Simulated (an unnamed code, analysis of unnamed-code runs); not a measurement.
# The vacancy V_O (F centre) in SiO2 (P3_121) at charge +1, part 2 of 2

How does the lattice of SiO2 (P3_121) respond to V_O (F centre) at charge +1, and which states lie at the filling edge? The model is a cell of 72 host atoms with 1 O taken out.

unnamed code; plane-wave PAW DFT, LDA; relaxation and single points of a defect supercell at fixed charge in a uniform background.

So far: The structure; Relaxing the atoms, LDA.

## 3. Levels and charges at this geometry

Level of this step: plane-wave PAW DFT, LDA; single point of a charged defect supercell on the structure relaxed with LDA (unnamed code).

This run also reports how far each state near the gap is spread, and the spin density at the nuclei.

Contents of qp1_M1.point/input.yaml:

```yaml
crystal:
  checkpoint: "../qp1_M1.relax_smeared.run"
  host: checkpoint
total_charge: 1
basis:
  ecutwfc: 420
  xc_grid: 2
hamiltonian:
  xc: lda
kpoints:
  mp_grid: { grid: [1, 1, 1] }
magnetization:
  spin_polarized: true
  initial_magnetization: 1
  spin_locking: { lock_magnetization: hard }
scf:
  occupations: { method: fermi_dirac, width: 0.01 }
  max_iter: 100
output:
  forces: true
  eigenvalues: true
  charged_corrections:
    epsilon: [2.48, 2.48, 2.52]
    static_epsilon: [4.62, 4.62, 4.84]
    defect_position: [0.294377, 0.432302, 0.556176]
  eigenstates: { localisation: true }
  populations: true
  efg: {}
checkpoint:
  write: "../qp1_M1.point.run"
  compress: false
  write_wavefunctions: false
  write_every: 100000
```

Run with:

```
$ dft run input.yaml --threads 8 --pin off --max-ram 14131MiB --backend cpu --events-out ev --progress --plain --runs-dir out
```

Numbers of over 12 decimals in the logs are rounded to 6 here.

What it wrote:

```text
[...]
crystal.checkpoint: the structure is that of <dir>, a `relax` run, at its step 11: its result, under lda at a charge of 1 e; 71 atoms read, 0 with a starting moment; no density is read with it (checkpoint.read); crystal.structure_sha256 for this input is
[...]
Crystal: 71 atoms, lattice volume = 881.028 Å³
Basis set: ecut = 420 eV, 17231 PW (Γ), exchange–correlation on 144×144×144 points (8 copies of the dense FFT grid, shifted against one another)
Bands: 260, of which v1, the nominal top of the filled ones, is band 189 counted from 1 (188 counted from 0)
Symmetry: 1 space group operations
[...]
k-points: 1
[...]
Starting moments: Σ|m| = 1 μB on 71 of 71 sites
[...]
SCF iter   1: F=—  HF=-40831.808232 eV  |F-HF|=—  |Δ(HF+E_count)|=         —  Δρ=6.49e-2 (↑6.38e-2 ↓6.49e-2)  dr2=1.32e2  dr2_m=1.50e-1  M=1.000 μB ∫|m|=1.044 μB  β_m=0.30  ethr=3.10e-3  ⟨swp⟩=6.0  Hψ=2315  notcnv=0  defer=45
[...]
SCF iter  11: F=-40790.339731 eV  HF=-40790.339731 eV  |F-HF|=4.58e-9  |Δ(HF+E_count)|=   4.57e-9  Δρ=7.76e-7 (↑7.76e-7 ↓7.27e-7)  dr2=1.66e-8  dr2_m=1.72e-10  M=1.000 μB ∫|m|=1.026 μB  ethr=2.65e-11  ⟨swp⟩=4.0  Hψ=1515  notcnv=0
SCF 1 converged in 11 iterations: F = -40790.339731 eV  dr2 = 1.66e-8
[...]
SCF converged after 11 iterations
[...]
Magnetization: 1.0000 μB (189.0000 up, 188.0000 down)
Absolute magnetization: 1.0293 μB (∫|ρ↑−ρ↓|, with the PAW one-centre terms)
[...]
Per-site moments (μB) at R_I (Å): [(4.049005359853416e-5, 0.662909), (0.000181557, 0.659387), (-4.53052162729581e-6, 0.662272), [... 68 left out ...]
Free energy (F): -40790.339731 eV
[...]
Internal energy: -40790.339731 eV  (E = F + TS)
E sigma→0 (E₀):  -40790.339731 eV
Fermi energy:    3.458793 (↑ 5.518110, ↓ 3.167816) eV
[...]
--- Forces (eV/Å), atoms counted from 1 ---
  atom   1  Si    -0.00178987     0.00041830     0.00136063
  atom   2  Si    -0.00044949    -0.00059443    -0.00046484
  [... 3 atoms left out ...]
  atom   6  O     -0.00065113    -0.00023526     0.00381440
  atom   7  O     -0.00434405     0.00166017    -0.00234315
  [... 4 atoms left out ...]
  atom  12  Si     0.00424085    -0.00124019    -0.00318559
  atom  13  O     -0.00157020     0.00183494    -0.00439770
  [... 3 atoms left out ...]
  atom  17  O      0.00071829    -0.00023932     0.00076928
  [... 4 atoms left out ...]
  atom  22  O     -0.00112925    -0.00220403    -0.00347522
  [... 4 atoms left out ...]
  atom  27  Si    -0.00156109     0.00295930     0.00407243
  [... 1 atom left out ...]
  atom  29  Si    -0.00011113    -0.00153102    -0.00520346
  atom  30  O     -0.00036983     0.00019300     0.00098361
  atom  31  O     -0.00119110    -0.00098145    -0.00064440
  [... 40 atoms left out ...]
  max |Σ_I F_I| component: 1.17e-5 eV/Å
--- PAW observables at the nuclei: V_zz in 10²¹ V/m², potentials from the cell's mean, atoms counted from 1 ---
  [... 10 lines on atoms farther from the defect left out ...]
  atom   6  O  V_zz =    +9.409060   η = 0.3781   by run symmetry: allowed
            electrostatic potential = -618.579085 V   contact ρ = 2122.069750 e/Å³   contact ρ_s (e/Å³): all electrons +0.424835, valence +0.458575
  atom   7  O  V_zz =    +9.050147   η = 0.5083   by run symmetry: allowed
[...]
atom  12  Si V_zz =    +5.973121   η = 0.1001   by run symmetry: allowed
[...]
atom  13  O  V_zz =    +9.221859   η = 0.1854   by run symmetry: allowed
[...]
atom  17  O  V_zz =    +8.599870   η = 0.0883   by run symmetry: allowed
[...]
atom  22  O  V_zz =    +8.514063   η = 0.2669   by run symmetry: allowed
[...]
atom  27  Si V_zz =    +6.241969   η = 0.2010   by run symmetry: allowed
[...]
atom  29  Si V_zz =    +1.990870   η = 0.6863   by run symmetry: allowed
[...]
atom  30  O  V_zz =    +9.460972   η = 0.3439   by run symmetry: allowed
[...]
atom  31  O  V_zz =    +9.191965   η = 0.1274   by run symmetry: allowed
[...]
F Makov-Payne    = n/a  (the rows are of the electrons' constant alone; dft place-levels tells what screens the charge)
[...]
--- Band table (eV) ---
[...]
--- Löwdin populations: 71 sites ---
  site symbol       q [e]    m [muB]
     0     Si      2.2438     0.0005
     1     Si      2.2352     0.0010
  [... 3 atoms left out ...]
     5      O      6.7353     0.0286
     6      O      6.7228     0.0716
  [... 4 atoms left out ...]
    11     Si      2.4612     0.3045
    12      O      6.7304     0.0504
  [... 3 atoms left out ...]
    16      O      6.7199     0.0730
  [... 4 atoms left out ...]
    21      O      6.7645     0.0009
  [... 4 atoms left out ...]
    26     Si      2.4438     0.2596
  [... 1 atom left out ...]
    28     Si      2.2358     0.0037
    29      O      6.7283     0.0512
    30      O      6.7254     0.0390
  [... 40 atoms left out ...]
  spilling = 0.013863 (of n_electrons = 377.000000)
```

Run time: 12 s. Hardware: 8 threads of Arm Neoverse V2, shared host; peak memory 1.5 GiB.

In the SCF lines HF is the Harris–Foulkes energy and dr2 the Hartree energy of the density residual, in eV; the loop may stop once dr2 is under the threshold and the program's other checks hold. Hψ counts applications of the Hamiltonian.

From eigenstates.tsv, first k-point; energies on the run's zero. The participation number counts the atoms that a state is spread over, of 71; bands count from 0.

```tsv
spin	band	energy (eV)	occupation	participation	largest share on	share
down	182	2.240	1.00	29.3	O61	0.07
down	183	2.248	1.00	23.0	O48	0.09
down	184	2.346	1.00	22.1	O58	0.10
down	185	2.374	1.00	24.0	O57	0.11
down	186	2.383	1.00	24.9	O52	0.08
down	187	2.404	1.00	26.0	O21	0.08
down	188	3.930	0.00	5.6	Si12	0.29
down	189	8.347	0.00	66.8	O33	0.02
down	190	8.699	0.00	6.2	Si27	0.28
down	191	9.844	0.00	21.8	Si27	0.12
down	192	9.947	0.00	15.6	Si12	0.15
up	183	2.243	1.00	23.4	O48	0.09
up	184	2.344	1.00	23.1	O58	0.09
up	185	2.370	1.00	26.2	O57	0.09
up	186	2.380	1.00	24.2	O39	0.08
up	187	2.402	1.00	26.2	O21	0.08
up	188	2.987	1.00	6.9	Si12	0.25
up	189	8.049	0.00	5.3	Si27	0.30
up	190	8.324	0.00	66.7	Si27	0.02
up	191	9.599	0.00	14.6	Si27	0.16
up	192	9.627	0.00	11.7	Si12	0.19
up	193	10.185	0.00	37.8	Si27	0.08
```

Under LDA at the zone centre alone, the highest filled state is spin up, spread over 7 of 71 atoms, and the lowest empty one, 0.94 eV above it, is spin down, spread over 6 of 71 atoms.

Valence electrons by atom (Löwdin), nearest atoms first, with the excess over far atoms of the same element, which can also hold differences between inequivalent host sites (the log counts sites from 0):

```tsv
atom	distance from the centre (Å)	electrons	excess
Si27	1.52	2.444	0.201
Si12	1.64	2.461	0.218
O30	2.20	6.728	-0.032
O7	2.46	6.723	-0.037
O6	2.51	6.735	-0.025
O31	2.54	6.725	-0.035
O17	2.56	6.720	-0.040
O13	2.70	6.730	-0.030
```

The largest moments in the atoms' spheres: O17 0.06, O7 0.05, O13 0.04, O30 0.04, Si12 0.03, O31 0.03 μB.

Isotropic hyperfine couplings from the contact spin densities (Fermi contact term with core polarisation, no dipolar part), the largest:

```tsv
atom	isotope	distance from the centre (Å)	contact spin density (e/Å³)	A (MHz)
Si12	29Si	1.64	2.42	-318.1
Si27	29Si	1.52	1.97	-258.8
O13	17O	2.70	0.557	-50.1
O6	17O	2.51	0.425	-38.2
O17	17O	2.56	0.396	-35.6
O30	17O	2.20	0.346	-31.1
O31	17O	2.54	0.343	-30.8
O7	17O	2.46	0.242	-21.7
Si10	29Si	4.23	0.107	-14.0
Si37	29Si	4.11	0.0843	-11.1
```

From the caveats of place-levels on the LDA run of this state at the zone centre alone, each cut to its opening words:

- charge +1 (1 μB): its only k-point is the zone centre, where a defect's energies can be off by tenths of an eV or more
- charge +1 (1 μB): its displacements don't fall off away from the defect: farther atoms stand 0.049 Å off the host's places

## 4. Results

* charge: +1
* total moment: 1.00 μB, locked in the input
* energy gained in the first finished relaxation of this state as set up: 3.29 eV, from the randomly displaced start
* largest displacement from the ideal sites: 0.47 Å
* atoms nearest to the centre: Si 1.52, Si 1.64, O 2.20, O 2.46, O 2.51, O 2.54, O 2.56 Å
* highest filled state at the first k-point: spin up, spread over 7 of 71 atoms
* lowest empty state at the first k-point: 0.94 eV above it, spin down, spread over 6 of 71 atoms
* largest contact hyperfine coupling: -318 MHz (29Si, Si12)

At charge +1 the cell relaxes by 3.29 eV from its start (a figure that depends in part on that start) in its first finished relaxation; after the last one (LDA) atoms stand up to 0.47 Å from the ideal sites; at the first k-point the highest filled state is spread over 7 of 71 atoms and the lowest empty one lies 0.94 eV above it. place-levels (LDA) holds charge +1 at 1 μB, and puts (+2/+1) at 2.73 eV (no change of the lowest state) and (+1/0) at 0.35 eV (no change of the lowest state) above the valence top, with a gap of 5.82 eV. The energy fell by 3.288 eV from the randomly displaced start; against the sites as typed, O30 ends farthest off, by 0.47 Å, once the mean shift is taken out. Against a neutral run at the same places, place-levels reads the difference in charge as narrow (1.12 Å where it is widest against the cell, wide from 1.46 Å); the carrier so read can be that of either run. Keep in mind: sampling at the zone centre alone can move energies of charged and open-shell states by tenths of an eV or more in cells of this size; LDA makes the gap too small and tends to spread out bound carriers.

[Logs are printed without paths, hosts, clocks, repeated set-up lines and the standing remarks that a program may print on its own settings, such as how far it seeks lower states.]

[Hosts, paths, dates, database ids (printed as entryN), source tags and the programs' standing remarks are cut or masked in the printed files.]

[A defect's name tells the site on which it was built; relaxed atoms can leave that site.]

[For some hosts the program warned that the k-mesh of the response run may be too coarse for force constants and the static dielectric constant; such warnings are not shown here.]
